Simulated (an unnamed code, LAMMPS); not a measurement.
# An extra electron or hole in a frame of aqueous K+ and HCO3-, 4.8 mol of salt per kg of water from 300 K (204 atoms)

Does an extra electron or hole in a frame of aqueous K+ and HCO3-, 4.8 mol of salt per kg of water from 300 K (204 atoms) stay spread out, or do the atoms trap it?

Calculated with the unnamed code; Kohn-Sham DFT, LDA, PAW (set soft_2), plane waves.

## 1. The structure

The cell holds 204 atoms: 73 O, 5 C, 121 H and 5 K. Cell: a = 12.629 Å, b = 12.629 Å, c = 12.629 Å, α = 90.0°, β = 90.0°, γ = 90.0°. 58 H2O, 5 K+, 5 HCO3- placed at random, at 1.27 g/cm³; overlaps pushed apart, then 10 ps at 420 K with Joung-Cheatham ions (J. Phys. Chem. B 112, 9020 (2008)); MMFF94 bonds, angles, torsions, charges and radii (Halgren, J. Comput. Chem. 17, 490 (1996)) in harmonic and 12-6 forms; SPC/E water (Berendsen, Grigera and Straatsma, J. Phys. Chem. 91, 6269 (1987)). Snapshot after 20 ps at 300 K and fixed volume.

Limits known from the start: The network of contacts between molecules at the start is that of the classical potential that made the cell, and needn't be the one that DFT or experiment would give. Only the Γ point is sampled, in a cell whose shortest periodic width is 13 Å. The liquid is relaxed first, so the results are those of a frozen frame at zero temperature.

## 2. Single point at the start

A single point comes first, to see the forces before anything moves.

input.yaml reads:

```yaml
crystal:
  lattice:
    - [12.62925, 0.0, 0.0]
    - [0.0, 12.62925, 0.0]
    - [0.0, 0.0, 12.62925]
  atoms:
    - { symbol: O, position: [0.70714, 0.12423, 0.77152] }
    - { symbol: C, position: [0.64411, 0.04288, 0.75098] }
    - { symbol: O, position: [0.55083, 0.06186, 0.77452] }
    - { symbol: O, position: [0.68954, 0.95564, 0.72757] }
    - { symbol: H, position: [0.65682, 0.18353, 0.7813] }
    - { symbol: O, position: [0.09492, 0.09883, 0.73532] }
    - { symbol: C, position: [0.16084, 0.14652, 0.67006] }
    - { symbol: O, position: [0.24043, 0.09327, 0.6449] }
    - { symbol: O, position: [0.14075, 0.23878, 0.64399] }
    - { symbol: H, position: [0.13658, 0.03492, 0.74378] }
    - { symbol: O, position: [0.06075, 0.52744, 0.02051] }
    - { symbol: C, position: [0.02401, 0.42915, 0.01209] }
    - { symbol: O, position: [0.0375, 0.39851, 0.91802] }
    - { symbol: O, position: [0.95329, 0.39516, 0.07645] }
    - { symbol: H, position: [0.1124, 0.53098, 0.96394] }
    - { symbol: O, position: [0.9885, 0.70153, 0.08918] }
    - { symbol: C, position: [0.91681, 0.75422, 0.03654] }
    - { symbol: O, position: [0.89167, 0.71859, 0.94872] }
    - { symbol: O, position: [0.89573, 0.83816, 0.07867] }
    - { symbol: H, position: [0.9993, 0.6303, 0.05777] }
    - { symbol: O, position: [0.7632, 0.50301, 0.52942] }
    - { symbol: C, position: [0.69693, 0.48956, 0.60453] }
    - { symbol: O, position: [0.72184, 0.51046, 0.69977] }
    - { symbol: O, position: [0.6151, 0.44507, 0.57361] }
    - { symbol: H, position: [0.81916, 0.54618, 0.57006] }
    - { symbol: O, position: [0.4072, 0.4039, 0.75794] }
    - { symbol: H, position: [0.39474, 0.33266, 0.7257] }
    - { symbol: H, position: [0.39944, 0.45974, 0.70234] }
    - { symbol: O, position: [0.87932, 0.93127, 0.64608] }
    - { symbol: H, position: [0.8042, 0.93274, 0.67109] }
    - { symbol: H, position: [0.92423, 0.89402, 0.6996] }
    - { symbol: O, position: [0.2545, 0.11862, 0.3957] }
    [... 166 atom lines left out ...]
    - { symbol: H, position: [0.89734, 0.71802, 0.52629] }
    - { symbol: K, position: [0.96435, 0.1638, 0.10894] }
    - { symbol: K, position: [0.75445, 0.36798, 0.0014] }
    - { symbol: K, position: [0.14163, 0.4367, 0.32088] }
    - { symbol: K, position: [0.90455, 0.1817, 0.68194] }
    - { symbol: K, position: [0.43766, 0.75793, 0.59777] }
kpoints:
  mp_grid: { grid: [1, 1, 1] }
hamiltonian:
  xc: lda
scf:
  occupations: { method: fixed }
output:
  forces: true
```

Started as:

```sh
dft run input.yaml --threads 4 --pin off --max-ram 8192MiB --backend cpu --events-out ev --progress --plain --runs-dir out
```

Numbers of over 12 decimals in the logs are rounded to 6 here.

What it wrote:

```text
Engine: dft, x86_64-unknown-linux-gnu
Pseudopotentials: kind: paw
Pseudopotential: O, paw, valence charge 6, recommended cutoff 420 eV (normal), O.paw
Pseudopotential: C, paw, valence charge 4, recommended cutoff 420 eV (normal), C.paw
Pseudopotential: H, paw, valence charge 1, recommended cutoff 420 eV (normal), H.paw
Pseudopotential: K, paw, valence charge 9, recommended cutoff 420 eV (normal), K.paw
Functional definition: SPW92
  exchange = slater_x
  correlation = pw_c
Crystal: 204 atoms, lattice volume = 2014.340 Å³
Basis set: ecut = 420 eV, 39223 PW (Γ)
Bands: 516, of which v1, the nominal top of the filled ones, is band 312 counted from 1 (311 counted from 0)
Symmetry: 1 space group operations
Space group: P1 (ITA 1), of the structure as read, at distance tolerance 1.3e-4 Å
k-points: 1
Non-local potential: O, projectors of the file, l = 0: 2, l = 1: 2, l = 2: 1
Non-local potential: C, projectors of the file, l = 0: 2, l = 1: 2, l = 2: 1
Non-local potential: H, projectors of the file, l = 0: 2, l = 1: 1
Non-local potential: K, projectors of the file, l = 0: 3, l = 1: 2, l = 2: 2
PAW form: soft (Blöchl's): semilocal exchange-correlation on the pseudo side does not see the compensation charge
PAW frozen core: O, regenerated for the run's functional, and the local potential with it (the file was generated under x = pbe(κ = 0.804, μ = 0.219515), c = pbe(β = 0.066725))
PAW frozen core: C, regenerated for the run's functional, and the local potential with it (the file was generated under x = pbe(κ = 0.804, μ = 0.219515), c = pbe(β = 0.066725))
PAW frozen core: K, regenerated for the run's functional, and the local potential with it (the file was generated under x = pbe(κ = 0.804, μ = 0.219515), c = pbe(β = 0.066725))
PAW one-centre angular grid: O, 110 points (default); XC on 64 Gauss nodes
PAW one-centre angular grid: C, 110 points (default); XC on 64 Gauss nodes
PAW one-centre angular grid: H, 110 points (default); XC on 64 Gauss nodes
PAW one-centre angular grid: K, 110 points (default); XC on 64 Gauss nodes
Initial density: superposition of atomic densities (neutral atoms: chi_scale 0, normalization atom), corrected by the library's trained network
Initial wavefunctions: pseudopotential atomic-orbital guess
Functional: x = slater, c = lda
SCF iter   1: F=—  HF=-51146.402592 eV  |F-HF|=—  |Δ(HF+E_count)|=         —  Δρ=8.78e-3  dr2=1.43e0  ethr=1.77e-3  ⟨swp⟩=5.0  Hψ=1624  notcnv=0  defer=202
preconditioner: auto → Resta (q_TF=auto, 2.244 Å⁻¹)  ε∞=2.3  [insulator: Δε(μ)=3.544 eV  Ē_g=17.623 eV  n_scr=388 (ndim 8)  ℏωp=20.4 eV  f_vac=0.237  ε∞_Penn≈2.3]
SCF iter   2: F=—  HF=-51145.976323 eV  |F-HF|=—  |Δ(HF+E_count)|=   4.26e-1  Δρ=4.05e-3  dr2=2.58e-1  ethr=2.30e-4  ⟨swp⟩=2.0  Hψ=748  notcnv=0  defer=202
SCF iter   3: F=—  HF=-51145.890798 eV  |F-HF|=—  |Δ(HF+E_count)|=   8.55e-2  Δρ=1.58e-3  dr2=6.15e-2  ethr=4.14e-5  ⟨swp⟩=3.0  Hψ=626  notcnv=0  defer=94
automatic band count: iteration 3 solves 408 bands in place of 516: the levels show a gap, and the empty bands left out lie too high to hold charge; the band table lists the bands solved (type scf.n_extra_bands for more)
SCF iter   4: F=—  HF=-51145.871732 eV  |F-HF|=—  |Δ(HF+E_count)|=   1.91e-2  Δρ=4.63e-4  dr2=4.62e-3  ethr=9.85e-6  ⟨swp⟩=3.0  Hψ=626  notcnv=0  defer=94
SCF iter   5: F=—  HF=-51145.871260 eV  |F-HF|=—  |Δ(HF+E_count)|=   4.72e-4  Δρ=2.86e-4  dr2=1.45e-3  ethr=7.40e-7  ⟨swp⟩=2.0  Hψ=625  notcnv=0  defer=94
SCF iter   6: F=—  HF=-51145.871116 eV  |F-HF|=—  |Δ(HF+E_count)|=   1.44e-4  Δρ=9.23e-5  dr2=1.58e-4  ethr=2.33e-7  ⟨swp⟩=2.0  Hψ=701  notcnv=0  defer=93
SCF iter   7: F=—  HF=-51145.871116 eV  |F-HF|=—  |Δ(HF+E_count)|=   2.40e-7  Δρ=3.07e-5  dr2=1.66e-5  ethr=2.53e-8  ⟨swp⟩=2.0  Hψ=622  notcnv=0  defer=91
SCF iter   8: F=—  HF=-51145.871621 eV  |F-HF|=—  |Δ(HF+E_count)|=   5.05e-4  Δρ=1.39e-5  dr2=3.21e-6  ethr=2.67e-9  ⟨swp⟩=3.0  Hψ=625  notcnv=0  defer=91
SCF iter   9: F=—  HF=-51145.871622 eV  |F-HF|=—  |Δ(HF+E_count)|=   1.14e-6  Δρ=4.32e-6  dr2=3.67e-7  ethr=5.15e-10  ⟨swp⟩=3.0  Hψ=623  notcnv=0  defer=91
SCF iter  10: F=—  HF=-51145.871622 eV  |F-HF|=—  |Δ(HF+E_count)|=   2.12e-7  Δρ=2.36e-6  dr2=1.05e-7  ethr=1.60e-11  ⟨swp⟩=5.0  Hψ=1450  notcnv=0
SCF iter  11: F=-51145.871622 eV  HF=-51145.871622 eV  |F-HF|=5.17e-9  |Δ(HF+E_count)|=   1.01e-8  Δρ=5.76e-7  dr2=6.66e-9  ethr=1.60e-11  ⟨swp⟩=5.0  Hψ=1232  notcnv=0
SCF 1 converged in 11 iterations: F = -51145.871622 eV  dr2 = 6.66e-9
  greatest PAW one-centre occupation: 0.985 electrons in one spin orbital (limit 2), on the K atom at site 201 (counted from 0), in its partial waves of l = 0
SCF converged after 11 iterations
Free energy (F): -51145.871622 eV
Harris-Foulkes:  -51145.871622 eV  (|F-HF|=5.17e-9)
Internal energy: -51145.871622 eV  (E = F + TS)
E sigma→0 (E₀):  -51145.871622 eV
Fermi energy:    -0.893225 eV
--- Per-component energies (eV) ---
  E_band       = -5868.256218
  E_kinetic    = 16050.075471
  E_local      = -49188.383561  (includes V_loc(G=0)·N_el)
  E_nonlocal   = 4083.251205
  E_hartree    = 17689.732184
  E_xc         = -7164.031755
  E_vxc        = -9185.291771  (∫ρ·V_xc dr)
  E_paw        = -15021.233155  (= ΣΔE_a)
  E_vpaw       = -3007.424427  (= ΣTr[D̂ρ^β])
  E_aug_tail   = 0.052389  (compensation charges beyond the density's cutoff)
  E_ewald      = -17604.011331
  E_core_change = 8.676931  (= ΣΔE_core)
  E_smearing   = -0.000000  (= −TS)
  E_closure    = -0.000000  (closes the sum)
  Σ components = -51145.871622   (vs F -51145.871622, Δ=0.00e0)
--- Forces (eV/Å), atoms counted from 1 ---
  atom   1  O      1.06348727     0.41228100    -0.51204898
  atom   2  C      2.40855741    -1.82861121     0.78599613
  atom   3  O     -1.51191012    -1.09798389    -1.00254774
  atom   4  O     -1.52111888     1.26230355     0.23353350
  atom   5  H      0.29174819     1.47779887     0.17356896
  atom   6  O     -0.73371788     0.07657325     0.30094106
  atom   7  C      0.80606978     0.76676972    -0.21518742
  atom   8  O      0.11019780     0.44158608    -0.85315306
  atom   9  O      0.05349924     0.29872375     0.14655498
  atom  10  H     -0.24516602    -1.78865802     0.94600760
  atom  11  O      0.69904276     0.41188270     2.17802001
  atom  12  C     -4.27612475     0.31486224    -1.15285871
  atom  13  O     -0.16305839    -1.79644126     1.07908902
  atom  14  O      2.50879408     0.15838372    -1.44932104
[...]
atom 203  K     -0.39175539    -0.00881814    -0.40539420
  atom 204  K      0.05960047     0.24741098    -0.21441885
  max |Σ_I F_I| component: 6.28e-5 eV/Å
```

Wall time 22 s (4 threads of Intel Xeon Platinum 8259CL at 2.50GHz (Skylake/Cascade Lake), shared host); peak memory 2.7 GiB; 71 s of CPU time.

The r.m.s. force at the start is 0.59 eV/Å.

(Continued in part 2 of 4.)

[Logs are printed without paths, hosts, clocks, repeated set-up lines and the standing remarks that a program may print on its own settings, such as how far it seeks lower states.]

[Hosts, paths, dates, database ids (printed as entryN), source tags and the programs' standing remarks are cut or masked in the printed files.]

[The MMFF94 radii named for the starting cell were scaled by 0.96; in molecules described by MMFF94, hydrogen bound to N, O or S took a small fixed 12-6 site in their place.]
